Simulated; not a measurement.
# GaN (P6_3mc): In_Ga, q = +1, part 2 of 2

Aim: the structure, spin and electronic states of In_Ga in GaN (P6_3mc) with charge +1. The model is a cell of 72 host atoms with 1 Ga taken out and 1 In put in.

Plane-wave PAW DFT, r2SCAN; relaxation and single points of a defect supercell at fixed charge in a uniform background.

So far: Set-up; Relaxing the atoms, r2SCAN.

### Step 3. Levels and charges at this geometry

Level of this step: plane-wave PAW DFT, r2SCAN; single point of a charged defect supercell on the structure relaxed with r2SCAN; PAW set soft_1.

The relaxed structure is kept and the sampling changed to a 2×2×2 shifted mesh. This run also reports how far each state near the gap is spread, and the spin density at the nuclei.

The sampling is now a 2×2×2 shifted mesh.

File qp1_M1.point/input.yaml:

```yaml
crystal:
  checkpoint: "../qp1_M1.relax.run"
  host: checkpoint
total_charge: 1
basis:
  ecutwfc: 500
  xc_grid: 2
hamiltonian:
  xc: r2scan
  pseudopotentials: { kind: paw, paw: { folder: soft_1 } }
kpoints:
  mp_grid: { grid: [2, 2, 2], shift: [0.5, 0.5, 0.5] }
magnetization:
  spin_polarized: true
  initial_magnetization: 1
  spin_locking: { lock_magnetization: hard }
scf:
  occupations: { method: fermi_dirac, width: 0.01 }
  max_iter: 60
output:
  forces: true
  eigenvalues: true
  charged_corrections:
    epsilon: [5.83, 5.83, 6.02]
    static_epsilon: [10.1, 10.1, 11.19]
    defect_position: [0.444444, 0.555556, 0.499553]
  eigenstates: { localisation: true }
  populations: true
  efg: {}
checkpoint:
  read: "../qp1_M1.relax.run"
  write: "../qp1_M1.point.run"
  compress: false
  write_wavefunctions: false
  write_every: 100000
```

Run with:

```
> dft run input.yaml --threads 8 --pin off --max-ram 15073MiB --backend cpu --events-out ev --progress --plain --runs-dir out
```

Numbers of over 12 decimals in the logs are rounded to 6 here.

The log of the run:

```text
[...]
crystal.checkpoint: the structure is that of <dir>, a `relax` run, at its step 6: its result, under r2scan at a charge of 1 e; 72 atoms read, 0 with a starting moment; crystal.structure_sha256 for this input is
In: output.efg is read without spin–orbit coupling, which moves field gradients at and beside such atoms by some per cent and up to a factor of two; PAW files take it under magnetization.noncollinear and magnetization.spin_orbit
[...]
Crystal: 72 atoms, lattice volume = 818.845 Å³
Basis set: ecut = 500 eV, 20899 PW (Γ), exchange–correlation on 144×144×160 points (8 copies of the dense FFT grid, shifted against one another)
Bands: 396, of which v1, the nominal top of the filled ones, is band 324 counted from 1 (323 counted from 0)
Symmetry: 1 space group operations
[...]
k-points: 4 of 8 (time reversal used)
[...]
Stability of the state it starts from, as read at its close in the collinear treatment: not read, because the mixer in use, unlike msr1, does not test its closes by its own steps (another_mixer); its run was given moments
Starting moments: Σ|m| = 1 μB on 72 of 72 sites; this step starts from the density that it was given
[...]
SCF iter  11: F=-152179.546488 eV  HF=-152179.546488 eV  |F-HF|=1.05e-8  |Δ(HF+E_count)|=   5.84e-8  Δρ=1.05e-6 (↑1.04e-6 ↓1.05e-6)  dr2=1.73e-8  dr2_τ=1.79e-10  dr2_m=2.84e-10  M=1.000 μB ∫|m|=1.237 μB  ethr=1.33e-11  ⟨swp⟩=3.0  Hψ=7533  notcnv=0
SCF 1 converged in 11 iterations: F = -152179.546488 eV  dr2 = 1.73e-8
[...]
this state was not tested for a lower state beside it, because the mixer in use, unlike msr1, does not test its closes by its own steps (another_mixer; see scf.mixing.algorithm and scf.lower_state_search)
SCF converged after 11 iterations
Magnetization: 1.0000 μB (324.0000 up, 323.0000 down)
Absolute magnetization: 1.2386 μB (∫|ρ↑−ρ↓|, with the PAW one-centre terms)
[...]
Per-site moments (μB) at R_I (Å): [(0.000739962, 0.801284), (0.00134784, 0.791152), (0.024154, 0.802188), [... 69 left out ...]
Free energy (F): -152179.546488 eV
[...]
Internal energy: -152179.545214 eV  (E = F + TS)
E sigma→0 (E₀):  -152179.545851 eV
Entropy (-TS):   -0.001274 eV (-0.018 meV/atom)
Fermi energy:    9.410122 (↑ 11.106853, ↓ 9.375422) eV
[...]
--- Forces (eV/Å), atoms counted from 1 ---
  atom   1  Ga    -0.01174463     0.02657417    -0.00499769
  atom   2  Ga     0.09773687    -0.04197628    -0.01844468
  [... 8 atoms left out ...]
  atom  11  N     -0.05525905     0.08422050     0.01375178
  [... 14 atoms left out ...]
  atom  26  Ga     0.13077679     0.02126373    -0.07894167
  [... 7 atoms left out ...]
  atom  34  In     0.12377192    -0.08032512    -0.06904548
  atom  35  N     -0.04767669     0.02612353     0.04672371
  atom  36  N      0.01483304    -0.01318229     0.01200967
  [... 3 atoms left out ...]
  atom  40  N      0.02766510    -0.01573732     0.09415499
  [... 2 atoms left out ...]
  atom  43  N     -0.09721715     0.00372949     0.01131431
  [... 14 atoms left out ...]
  atom  58  Ga     0.05521167    -0.12512399    -0.07983413
  [... 7 atoms left out ...]
  atom  66  Ga     0.09004541    -0.06298023    -0.01767705
  [... 6 atoms left out ...]
  max |Σ_I F_I| component: 8.72e-3 eV/Å
--- PAW observables at the nuclei: V_zz in 10²¹ V/m², potentials from the cell's mean, atoms counted from 1 ---
  [... 2 lines on atoms farther from the defect left out ...]
  atom   2  Ga V_zz =    +1.383043   η = 0.7231   by run symmetry: allowed
            electrostatic potential = -4135.473399 V   contact ρ = 191344.793308 e/Å³   contact ρ_s (e/Å³): all electrons -0.258153, valence -0.255426
  [... 16 lines on atoms farther from the defect left out ...]
  atom  11  N  V_zz =    -0.409675   η = 0.0701   by run symmetry: allowed
[...]
atom  26  Ga V_zz =    -1.158481   η = 0.6973   by run symmetry: allowed
[...]
atom  34  In V_zz =    +0.725101   η = 0.6280   by run symmetry: allowed
[...]
atom  35  N  V_zz =    -0.653643   η = 0.1784   by run symmetry: allowed
[...]
atom  36  N  V_zz =    +0.275526   η = 0.3513   by run symmetry: allowed
[...]
atom  40  N  V_zz =    -0.412504   η = 0.6509   by run symmetry: allowed
[...]
atom  43  N  V_zz =    -0.407926   η = 0.0778   by run symmetry: allowed
[...]
atom  58  Ga V_zz =    -1.157450   η = 0.6965   by run symmetry: allowed
[...]
atom  66  Ga V_zz =    +1.398886   η = 0.7024   by run symmetry: allowed
[...]
F Makov-Payne    = n/a  (the rows are of the electrons' constant alone; dft place-levels tells what screens the charge)
[...]
--- Band table (eV; the first three rows and the last of 8) ---
[...]
[... further k-points left out ...]
--- Löwdin populations: 72 sites ---
  site symbol       q [e]    m [muB]
     0     Ga     12.1366    -0.0049
     1     Ga     12.1432    -0.0059
  [... 8 atoms left out ...]
    10      N      5.8267     0.0511
  [... 14 atoms left out ...]
    25     Ga     12.1439    -0.0053
  [... 7 atoms left out ...]
    33     In     11.9601    -0.0044
    34      N      5.8283     0.0443
    35      N      5.8024     0.0376
  [... 3 atoms left out ...]
    39      N      5.8278     0.0377
  [... 2 atoms left out ...]
    42      N      5.8268     0.0510
  [... 14 atoms left out ...]
    57     Ga     12.1439    -0.0053
  [... 7 atoms left out ...]
    65     Ga     12.1431    -0.0059
  [... 6 atoms left out ...]
  spilling = 0.001735 (of n_electrons = 647.000000)
```

The job ended after 4 min (8 threads of Arm Neoverse V1, shared host; peak memory 9.9 GiB).

Under r2SCAN at a 2×2×2 shifted mesh the largest force component on this structure is 0.13 eV/Å, so it isn't at rest in these settings.

States next to the filling edge at the first k-point, on the run's own zero (eigenstates.tsv). The participation number counts the atoms that a state is spread over, of 72; bands count from 0.

```tsv
spin	band	energy (eV)	occupation	participation	largest share on	share
down	318	8.976	1.00	40.8	N7	0.05
down	319	9.003	1.00	39.8	N11	0.05
down	320	9.040	1.00	43.8	N35	0.05
down	321	9.072	1.00	44.0	N27	0.04
down	322	9.270	1.00	46.8	N40	0.04
down	323	9.340	0.97	41.8	N35	0.06
down	324	13.415	0.00	66.2	In34	0.03
down	325	14.140	0.00	48.0	In34	0.07
down	326	14.264	0.00	60.0	N19	0.03
down	327	14.495	0.00	56.5	In34	0.04
down	328	14.553	0.00	69.3	Ga53	0.02
up	318	8.925	1.00	41.3	N7	0.04
up	319	8.950	1.00	39.8	N11	0.05
up	320	8.993	1.00	43.7	N35	0.05
up	321	9.022	1.00	44.3	N4	0.04
up	322	9.219	1.00	47.1	N40	0.04
up	323	9.292	1.00	43.6	N35	0.05
up	324	13.380	0.00	66.1	In34	0.03
up	325	14.108	0.00	47.6	In34	0.07
up	326	14.236	0.00	60.0	N19	0.03
up	327	14.477	0.00	54.6	In34	0.05
up	328	14.544	0.00	69.0	Ga53	0.02
```

Valence electrons by atom (Löwdin), nearest atoms first, with the excess over far atoms of the same element, which can also hold differences between inequivalent host sites (the log counts sites from 0):

```tsv
atom	distance from the centre (Å)	electrons	excess
In34	0.02	11.960	-
N35	2.09	5.828	0.023
N11	2.10	5.827	0.021
N43	2.11	5.827	0.022
N40	2.11	5.828	0.023
Ga26	3.20	12.144	0.007
Ga58	3.20	12.144	0.007
N36	3.21	5.802	-0.003
```

The atoms' spheres hold 0.91 of the 1 μB, none over 0.04 μB.

Contact couplings A = (2/3) μ0 ge μB gN μN ρs / (2S h), for each element's most abundant magnetic isotope:

```tsv
atom	isotope	distance from the centre (Å)	contact spin density (e/Å³)	A (MHz)
In34	115In	0.02	-0.635	-92.8
Ga2	69Ga	3.21	-0.258	-41.2
Ga66	69Ga	3.21	-0.258	-41.1
Ga10	69Ga	3.22	-0.241	-38.4
Ga42	69Ga	3.22	-0.241	-38.4
Ga9	69Ga	3.22	-0.237	-37.7
Ga41	69Ga	3.22	-0.236	-37.7
Ga58	69Ga	3.20	-0.231	-36.8
Ga26	69Ga	3.20	-0.231	-36.7
Ga50	69Ga	5.51	-0.230	-36.7
```

From the caveats of place-levels on the r2SCAN run of this state at a 2×2×2 shifted mesh, each cut to its opening words:

- charge +1 (1 μB): it parts from the run at its places by a charge that spreads by about 3.4 Å along one vector (1.4 Å or more is wide), by its potential at epsilon [5.83, 5.83, [...]
- charge +1 (1 μB): a band-filling correction moves a carrier to the host's band edge, which changes its energy by -0.256 eV
- charge +1 (1 μB): its moments are held at its close (magnetization.spin_locking), by a field of 0.035 eV a Bohr magneton, and its energy and levels are of the state that this [...]
- charge +1 (1 μB): flagged: stability check not made

### Step 4. What came out

```json
{
  "charge": "+1",
  "total moment": "1.00 μB, locked in the input",
  "energy gained in the first finished relaxation of this state as set up": "3.10 eV, from the randomly displaced start",
  "largest displacement from the ideal sites": "0.16 Å",
  "neighbours of In34": "N 2.10, N 2.10, N 2.11, N 2.11, Ga 3.20, Ga 3.20, Ga 3.21, N 3.21, Ga 3.21, Ga 3.21, Ga 3.21, Ga 3.22, Ga 3.22, Ga 3.22 Å",
  "move of In34 off its site": "0.01 Å",
  "states at the filling edge": "highest filled above lowest empty"
}
```

At charge +1 the cell relaxes by 3.10 eV from its start (a figure that depends in part on that start) in its first finished relaxation; after the last one (r2SCAN) atoms stand up to 0.16 Å from the ideal sites. place-levels (r2SCAN) holds charge +1 at 1 μB, and puts (+1/0) at 0.00 eV (with band filling) above the valence top, with a gap of 2.35 eV. The energy fell by 3.097 eV from the randomly displaced start; against the sites as typed, N43 ends farthest off, by 0.16 Å, once the mean shift is taken out. Against a neutral run at the same places, place-levels reads the difference in charge as wide (3.39 Å where it is widest against the cell, wide from 1.43 Å); the carrier so read can be that of either run. Under r2SCAN at a 2×2×2 shifted mesh, the highest filled level lies above the lowest empty one, over k-points or spin channels, under a smearing of 0.01 eV. Under r2SCAN at a 2×2×2 shifted mesh, the place-levels run that reads this state adds a band-filling term of -0.26 eV, which it does where it finds carriers beyond a band edge of the host. Under r2SCAN the spin or a carrier reads as spread out; as far as it is, those hyperfine couplings shrink as the cell grows and aren't those of a centre alone. What this leaves open: r2SCAN makes the gap too small and tends to spread out bound carriers; spin–orbit coupling, which can matter with heavy atoms, is left out; force components of up to 0.13 eV/Å remain in a run at the final settings.

[Logs are printed without paths, hosts, clocks, repeated set-up lines and the standing remarks that a program may print on its own settings, such as how far it seeks lower states.]

[Hosts, paths, dates, database ids (printed as entryN), source tags and the programs' standing remarks are cut or masked in the printed files.]

[A defect's name tells the site on which it was built; relaxed atoms can leave that site.]

[For some hosts the program warned that the k-mesh of the response run may be too coarse for force constants and the static dielectric constant; such warnings are not shown here.]
